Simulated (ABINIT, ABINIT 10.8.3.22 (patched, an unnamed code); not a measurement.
# NaMgF3 (Pm-3m): bands and cutoff in G0W0 with ABINIT

What does each rung of G0W0 on NaMgF3 (Pm-3m) cost, and what does it buy?

Main program and level: ABINIT 10.8.3.22 (patched build); LDA and many-body steps on it, plane waves.

## (1) Starting point

It takes space group Pm-3m (No. 221, cubic). Conventional cell: a = 3.951 Å, b = 3.951 Å, c = 3.951 Å, α = 90.00°, β = 90.00°, γ = 90.00°. Nearest to Na lie 12 F at 2.79 Å. Mg has 6 F at 1.98 Å nearest. Nearest to F lie 2 Mg at 1.98 Å and 4 Na at 2.79 Å. Farther neighbours and most contacts between anions are not listed.

The cell and positions are those that the Materials Project relaxed with its own functionals (PBE, PBE+U or r2SCAN), kept fixed.

## (2) Empty states on the mesh, 2×2×2 mesh, 132 bands

This step: ABINIT 10.8.3.22 (patched build); DFT, LDA, plane waves, norm-conserving pseudopotentials.

The sums over transitions need many empty states on a uniform mesh; this step solves for them.

Contents of run.abi:

```
acell 3*1.0 Angstrom
rprim 
  3.950839000000 0.000000000000 0.000000000000
  0.000000000000 3.950839000000 0.000000000000
  0.000000000000 0.000000000000 3.950839000000
ntypat 3
znucl 11 12 9
natom 5
typat 1 2 3 3 3
xred 
  0.000000000000 0.000000000000 0.000000000000
  0.500000000000 0.500000000000 0.500000000000
  0.500000000000 0.500000000000 0.000000000000
  0.500000000000 0.000000000000 0.500000000000
  0.000000000000 0.500000000000 0.500000000000
pp_dirpath "pseudos"
pseudos "Na.upf, Mg.upf, F.upf"
ecut 38
ngkpt 2 2 2
nshiftk 1
shiftk 0 0 0
kptopt 1
chksymbreak 0
iscf -2
irdden 1
istwfk *1
nband 132
nbdbuf 12
tolwfr 1e-09
nstep 60
prtvol 0
indata_prefix "in"
outdata_prefix "out"
tmpdata_prefix "tmp"
```

Launch:

```sh
abinit run.abi > log
```

Numbers of over 12 decimals in the logs are rounded to 6 here.

What it wrote:

```text
.Version 10.8.3.22 of ABINIT. v10.8.2 released Aug 2026.

 Symmetries : space group Pm -3 m (#221); Bravais cP (primitive cubic)
[... echo of the input left out ...]
== DATASET  1 ==================================================================
-   mpi_nproc: 1, omp_nthreads: -1 (-1 if OMP is not activated)

--- !DatasetInfo
iteration_state: {dtset: 1, }
dimensions: {natom: 5, nkpt: 4, mband: 132, nsppol: 1, nspinor: 1, nspden: 1, mpw: 4700, }
cutoff_energies: {ecut:  38.0, pawecutdg:  -1.0, }
[...]
2.71947    2.71947    2.86449    2.90233    2.90233    2.90233    2.95833    2.95833
   2.95833    2.99764    3.00789    3.00789    3.00789    3.01231    3.01231    3.01231
   3.02216    3.02216    3.03758    3.03758
 prteigrs : prtvol=0 or 1, do not print more k-points.

== END DATASET(S) ==============================================================
================================================================================

 -outvars: echo values of variables after computation  --------
            nband         132
             nkpt           4
          spgroup         221
 [... the other variables as echoed above ...]

 Calculation completed.
```

Elapsed: 54 s, on 1 MPI rank of Arm Neoverse V2, shared host; peak memory 0.11 GiB.

This step gave:

```yaml
gap: 5.650 eV
k_of_the_valence_top: 0.5, 0.5, 0.5
k_of_the_conduction_bottom: 0, 0, 0
least_direct_gap: 6.107 eV
k_points_computed: 4
lowest_point_of_the_top_converged_band_above_the_valence_top: 76.8599 eV
```

On this mesh the gap is 5.650 eV.

The density comes from a self-consistent run that is not shown.

## (3) Screening, 2×2×2 mesh, 32 bands, screening to 62.6 eV

The RPA dielectric matrix is built and inverted for each q.

This step: RPA screening on LDA, plane waves, norm-conserving pseudopotentials.

Changes to run.abi since step 2:

```diff
@@ -23,10 +23,11 @@
 chksymbreak 0
-iscf -2
-irdden 1
 istwfk *1
-nband 132
-nbdbuf 12
-tolwfr 1e-09
-nstep 60
-prtvol 0
+occopt 1
+irdwfk 1
+optdriver 3
+nband 32
+ecuteps 2.3
+inclvkb 2
+awtr 1
+symchi 1
 indata_prefix "in"
```

Launch:

```sh
abinit run.abi > log
```

What it wrote:

```text
.Version 10.8.3.22 of ABINIT. v10.8.2 released Aug 2026.

 Symmetries : space group Pm -3 m (#221); Bravais cP (primitive cubic)
[... echo of the input left out ...]
== DATASET  1 ==================================================================
-   mpi_nproc: 1, omp_nthreads: -1 (-1 if OMP is not activated)

--- !DatasetInfo
iteration_state: {dtset: 1, }
dimensions: {natom: 5, nkpt: 4, mband: 32, nsppol: 1, nspinor: 1, nspden: 1, mpw: 4700, }
cutoff_energies: {ecut:  38.0, pawecutdg:  -1.0, }
electrons: {nelect:   4.00000000E+01, charge:   0.00000000E+00, occopt:   1.00000000E+00, tsmear:   1.00000000E-02, }

 SCREENING: Calculation of the susceptibility and dielectric matrices

 Based on a program developped by R.W. Godby, V. Olevano, G. Onida, and L. Reining.
 Incorporated in ABINIT by V. Olevano, G.-M. Rignanese, and M. Torrent.
.Using double precision arithmetic ; gwpc =  8

[... cell and pseudopotentials left out ...]
--------------------------------------------------------------------------------

 ==== K-mesh for the wavefunctions ====
 Number of points in the irreducible wedge :     4
[... list of points left out ...]
 Together with 48 symmetry operations and time-reversal symmetry
 yields     8 points in the full Brillouin Zone.

 ==== Q-mesh for the screening function ====
 Number of points in the irreducible wedge :     4
[... list of points left out ...]
 Together with 48 symmetry operations and time-reversal symmetry
 yields     8 points in the full Brillouin Zone.

 setmesh: FFT mesh size selected  =    25x   25x   25
          total number of points  =        15625

 vcoul_init : cutoff-mode = AUXILIARY_FUNCTION
 q-points for optical limit:   1
     1)      0.000010    0.000020    0.000030

- screening: taking advantage of time-reversal symmetry
- Maximum band index for partially occupied states nbvw = 20
- Remaining bands to be divided among processors   nbcw = 12
- Number of bands treated by each node ~12

 Number of electrons calculated from density =   40.0000; Expected =   40.0000
 average of density, n =  0.096116
 r_s =    1.3543
 omega_plasma =   29.9057 [eV]

 calculating chi0 at frequencies [eV] :
  1    0.000000E+00    0.000000E+00
  2    0.000000E+00    2.990565E+01

--------------------------------------------------------------------------------
  q-point number  1        q = ( 0.000000, 0.000000, 0.000000) [r.l.u.]
--------------------------------------------------------------------------------
[... chi0 elements left out ...]
 For q-point:  0.000010 0.000020 0.000030
  dielectric constant =   1.8275
  dielectric constant without local fields =   1.8582

  Average fulfillment of the sum rule on Im[epsilon] for q-point    1 :      8.98  [%]
[... wings left out ...]
  q-point number  2        q = ( 0.500000, 0.000000, 0.000000) [r.l.u.]
--------------------------------------------------------------------------------
[... chi0 elements left out ...]
  Average fulfillment of the sum rule on Im[epsilon] for q-point    2 :     13.78  [%]

 [... 2 further q-points ...]
```

The job ended after 4.5 s (1 MPI rank; peak memory 0.2 GiB).

This step gave:

| Quantity | Value |
| --- | --- |
| ε∞ with local fields, on this mesh, along the program's q direction | 1.827 |
| the same without local fields | 1.858 |
| plasma frequency | 29.91 eV |
| plane waves in the screening matrix | 81 |

Local fields lower ε∞ by 2 %. On a Γ-centred mesh this coarse the value itself is usually too large, while a short band sum pulls it down.

## (4) 32 bands, 62.6 eV

The self-energy is evaluated for the states that the input lists, and the levels follow from it, in one-shot runs by the linearised quasiparticle equation.

This step: G0W0 on LDA, plane waves, norm-conserving pseudopotentials.

Changes to run.abi since step 3:

```diff
@@ -26,8 +26,17 @@
 irdwfk 1
-optdriver 3
+optdriver 4
 nband 32
+gwcalctyp 0
+ecutsigx 38
+symsigma 1
+nkptgw 2
+kptgw 
+  0.5000000000 0.5000000000 0.5000000000
+  0.0000000000 0.0000000000 0.0000000000
+bdgw 
+  18 24
+  18 22
 ecuteps 2.3
-inclvkb 2
-awtr 1
-symchi 1
+irdscr 1
+ppmodel 1
 indata_prefix "in"
```

Launch:

```sh
abinit run.abi > log
```

What it wrote:

```text
.Version 10.8.3.22 of ABINIT. v10.8.2 released Aug 2026.

 Symmetries : space group Pm -3 m (#221); Bravais cP (primitive cubic)
[... echo of the input left out ...]
== DATASET  1 ==================================================================
-   mpi_nproc: 1, omp_nthreads: -1 (-1 if OMP is not activated)

--- !DatasetInfo
iteration_state: {dtset: 1, }
dimensions: {natom: 5, nkpt: 4, mband: 32, nsppol: 1, nspinor: 1, nspden: 1, mpw: 4700, }
cutoff_energies: {ecut:  38.0, pawecutdg:  -1.0, }
electrons: {nelect:   4.00000000E+01, charge:   0.00000000E+00, occopt:   1.00000000E+00, tsmear:   1.00000000E-02, }

 SIGMA: Calculation of the GW corrections

 Based on a program developped by R.W. Godby, V. Olevano, G. Onida, and L. Reining.
 Incorporated in ABINIT by V. Olevano, G.-M. Rignanese, and M. Torrent.
.Using double precision arithmetic ; gwpc =  8

[... cell and pseudopotentials left out ...]
--------------------------------------------------------------------------------

 ==== K-mesh for the wavefunctions ====
 Number of points in the irreducible wedge :     4
[... list of points left out ...]
 Together with 48 symmetry operations and time-reversal symmetry
 yields     8 points in the full Brillouin Zone.

 ==== Q-mesh for screening function ====
 Number of points in the irreducible wedge :     4
[... list of points left out ...]
 Together with 48 symmetry operations and time-reversal symmetry
 yields     8 points in the full Brillouin Zone.

 vcoul_init : cutoff-mode = AUXILIARY_FUNCTION
 q-points for optical limit:   1
     1)      0.000010    0.000020    0.000030
 setmesh: FFT mesh size selected  =    45x   45x   45
          total number of points  =        91125

 Number of electrons calculated from density =   40.0000; Expected =   40.0000
 average of density, n =  0.096116
 r_s =    1.3543
 omega_plasma =   29.9057 [eV]

 === KS Band Gaps ===
  >>>> For spin  1
   Minimum direct gap =   6.1069 [eV], located at k-point      :   0.0000  0.0000  0.0000
   Fundamental gap    =   5.6505 [eV], Top of valence bands at :   0.5000  0.5000  0.5000
                                       Bottom of conduction at :   0.0000  0.0000  0.0000
 SIGMA fundamental parameters:
 PLASMON POLE MODEL  1
 number of plane-waves for SigmaX                 4697
 number of plane-waves for SigmaC and W             81
 number of plane-waves for wavefunctions          4697
 number of bands                                    32
 number of independent spin polarizations            1
 number of spinorial components                      1
 number of k-points in IBZ                           4
 number of q-points in IBZ                           4
 number of symmetry operations                      48
 number of k-points in BZ                            8
 number of q-points in BZ                            8
 number of frequencies for dSigma/dE                 9
 frequency step for dSigma/dE [eV]                0.25
 number of omega for Sigma on real axis              0
 max omega for Sigma on real axis  [eV]           0.00
 zcut for avoiding poles [eV]                     0.10

 EPSILON^-1 parameters (SCR file):
 dimension of the eps^-1 matrix on file             81
 dimension of the eps^-1 matrix used                81
 number of plane-waves for wavefunctions          4697
 number of bands                                    32
 number of q-points in IBZ                           4
 number of frequencies                               2
 number of real frequencies                          1
 number of imag frequencies                          1

 matrix elements of self-energy operator (all in [eV])

 Perturbative Calculation

--- !SelfEnergy_ee
iteration_state: {dtset: 1, }
kpoint     : [   0.500,    0.500,    0.500, ]
spin       : 1
KS_gap     :    9.965
QP_gap     :   15.626
Delta_QP_KS:    5.661
data: !SigmaeeData |
     Band     E0 <VxcDFT>   SigX SigC(E0)      Z dSigC/dE  Sig(E)    E-E0       E
       18  -1.120 -22.707 -30.255   4.458   0.814  -0.228 -25.222  -2.516  -3.636
       19  -1.120 -22.707 -30.255   4.458   0.814  -0.228 -25.222  -2.516  -3.636
       20  -1.120 -22.707 -30.255   4.458   0.814  -0.228 -25.222  -2.516  -3.636
       21   8.845  -8.476  -3.052  -1.956   0.907  -0.103  -5.331   3.145  11.990
       22  11.369 -10.675  -4.721  -1.931   0.900  -0.111  -7.054   3.621  14.990
       23  11.369 -10.675  -4.721  -1.931   0.900  -0.111  -7.054   3.621  14.990
[...]
--- !SelfEnergy_ee
iteration_state: {dtset: 1, }
kpoint     : [   0.000,    0.000,    0.000, ]
spin       : 1
KS_gap     :    6.107
QP_gap     :   11.424
Delta_QP_KS:    5.317
data: !SigmaeeData |
     Band     E0 <VxcDFT>   SigX SigC(E0)      Z dSigC/dE  Sig(E)    E-E0       E
[...]
20  -1.576 -22.397 -29.913   4.431   0.815  -0.227 -24.912  -2.515  -4.091
       21   4.530 -10.163  -5.208  -1.849   0.902  -0.108  -7.361   2.802   7.332
       22  11.776 -12.005  -5.502  -1.965   0.902  -0.108  -7.910   4.094  15.870

== END DATASET(S) ==============================================================
================================================================================

 -outvars: echo values of variables after computation  --------
           etotal      0.0000000000E+00
            nband          32
             nkpt           4
          spgroup         221
 [... the other variables as echoed above ...]

 Calculation completed.
```

Wall time 3.7 s (1 MPI rank); peak memory 0.24 GiB.

Numbers from this step:

- G0W0 gap on the points computed: 10.97 eV
- starting gap on the mesh: 5.650 eV
- k of the valence top: 0.5, 0.5, 0.5
- k of the conduction bottom: 0, 0, 0
- Z at the valence top: 0.814
- Z at the conduction bottom: 0.902
- least direct G0W0 gap on the computed points: 11.42 eV

The gap on the mesh goes from 5.65 eV to 10.97 eV, a correction of +5.32 eV.

## (5) Screening, 2×2×2 mesh, 60 bands, screening to 114.3 eV

This step: RPA screening on LDA, plane waves, norm-conserving pseudopotentials.

Changes to run.abi since step 4:

```diff
@@ -26,17 +26,8 @@
 irdwfk 1
-optdriver 4
-nband 32
-gwcalctyp 0
-ecutsigx 38
-symsigma 1
-nkptgw 2
-kptgw 
-  0.5000000000 0.5000000000 0.5000000000
-  0.0000000000 0.0000000000 0.0000000000
-bdgw 
-  18 24
-  18 22
-ecuteps 2.3
-irdscr 1
-ppmodel 1
+optdriver 3
+nband 60
+ecuteps 4.2
+inclvkb 2
+awtr 1
+symchi 1
 indata_prefix "in"
```

Launch:

```sh
abinit run.abi > log
```

What it wrote:

```text
.Version 10.8.3.22 of ABINIT. v10.8.2 released Aug 2026.

 Symmetries : space group Pm -3 m (#221); Bravais cP (primitive cubic)
[... echo of the input left out ...]
== DATASET  1 ==================================================================
-   mpi_nproc: 1, omp_nthreads: -1 (-1 if OMP is not activated)

--- !DatasetInfo
iteration_state: {dtset: 1, }
dimensions: {natom: 5, nkpt: 4, mband: 60, nsppol: 1, nspinor: 1, nspden: 1, mpw: 4700, }
cutoff_energies: {ecut:  38.0, pawecutdg:  -1.0, }
electrons: {nelect:   4.00000000E+01, charge:   0.00000000E+00, occopt:   1.00000000E+00, tsmear:   1.00000000E-02, }

 SCREENING: Calculation of the susceptibility and dielectric matrices

 Based on a program developped by R.W. Godby, V. Olevano, G. Onida, and L. Reining.
 Incorporated in ABINIT by V. Olevano, G.-M. Rignanese, and M. Torrent.
.Using double precision arithmetic ; gwpc =  8

[... cell and pseudopotentials left out ...]
--------------------------------------------------------------------------------

 ==== K-mesh for the wavefunctions ====
 Number of points in the irreducible wedge :     4
[... list of points left out ...]
 Together with 48 symmetry operations and time-reversal symmetry
 yields     8 points in the full Brillouin Zone.

 ==== Q-mesh for the screening function ====
 Number of points in the irreducible wedge :     4
[... list of points left out ...]
 Together with 48 symmetry operations and time-reversal symmetry
 yields     8 points in the full Brillouin Zone.

 setmesh: FFT mesh size selected  =    27x   27x   27
          total number of points  =        19683

 vcoul_init : cutoff-mode = AUXILIARY_FUNCTION
 q-points for optical limit:   1
     1)      0.000010    0.000020    0.000030

- screening: taking advantage of time-reversal symmetry
- Maximum band index for partially occupied states nbvw = 20
- Remaining bands to be divided among processors   nbcw = 40
- Number of bands treated by each node ~40

 Number of electrons calculated from density =   40.0000; Expected =   40.0000
 average of density, n =  0.096116
 r_s =    1.3543
 omega_plasma =   29.9057 [eV]

 calculating chi0 at frequencies [eV] :
  1    0.000000E+00    0.000000E+00
  2    0.000000E+00    2.990565E+01

--------------------------------------------------------------------------------
  q-point number  1        q = ( 0.000000, 0.000000, 0.000000) [r.l.u.]
--------------------------------------------------------------------------------
[... chi0 elements left out ...]
 For q-point:  0.000010 0.000020 0.000030
  dielectric constant =   1.9437
  dielectric constant without local fields =   2.0265

  Average fulfillment of the sum rule on Im[epsilon] for q-point    1 :     26.26  [%]
[... wings left out ...]
  q-point number  2        q = ( 0.500000, 0.000000, 0.000000) [r.l.u.]
--------------------------------------------------------------------------------
[... chi0 elements left out ...]
  Average fulfillment of the sum rule on Im[epsilon] for q-point    2 :     33.29  [%]

 [... 2 further q-points ...]
```

The job ended after 11 s (1 MPI rank; peak memory 0.21 GiB).

This step gave:

| Item | Value |
| --- | --- |
| ε∞ with local fields, on this mesh, along the program's q direction | 1.944 |
| the same without local fields | 2.026 |
| plasma frequency | 29.91 eV |
| plane waves in the screening matrix | 171 |

[end of part 1 of 2]

[Paths, hosts, dates, memory and timing lines, banners, echoed tables and standing remarks are left out of the program output.]

[Logs are printed without paths, hosts, clocks, repeated set-up lines and the standing remarks that a program may print on its own settings, such as how far it seeks lower states.]

[Runs of the session that timed out or met a known fault of the program may be left out.]

[Hosts, paths, dates, database ids (printed as entryN), source tags and the programs' standing remarks are cut or masked in the printed files.]

[G0W0 gaps are taken among the corrected bands and points alone; a level outside them can change the order at an edge.]

[Where the unnamed code stands beside ABINIT at settings called matched, ABINIT's density can come from a denser mesh and the files from another edition; pairs whose starting gaps differed by over 0.03 eV were left out, so agreement reads better than it is.]
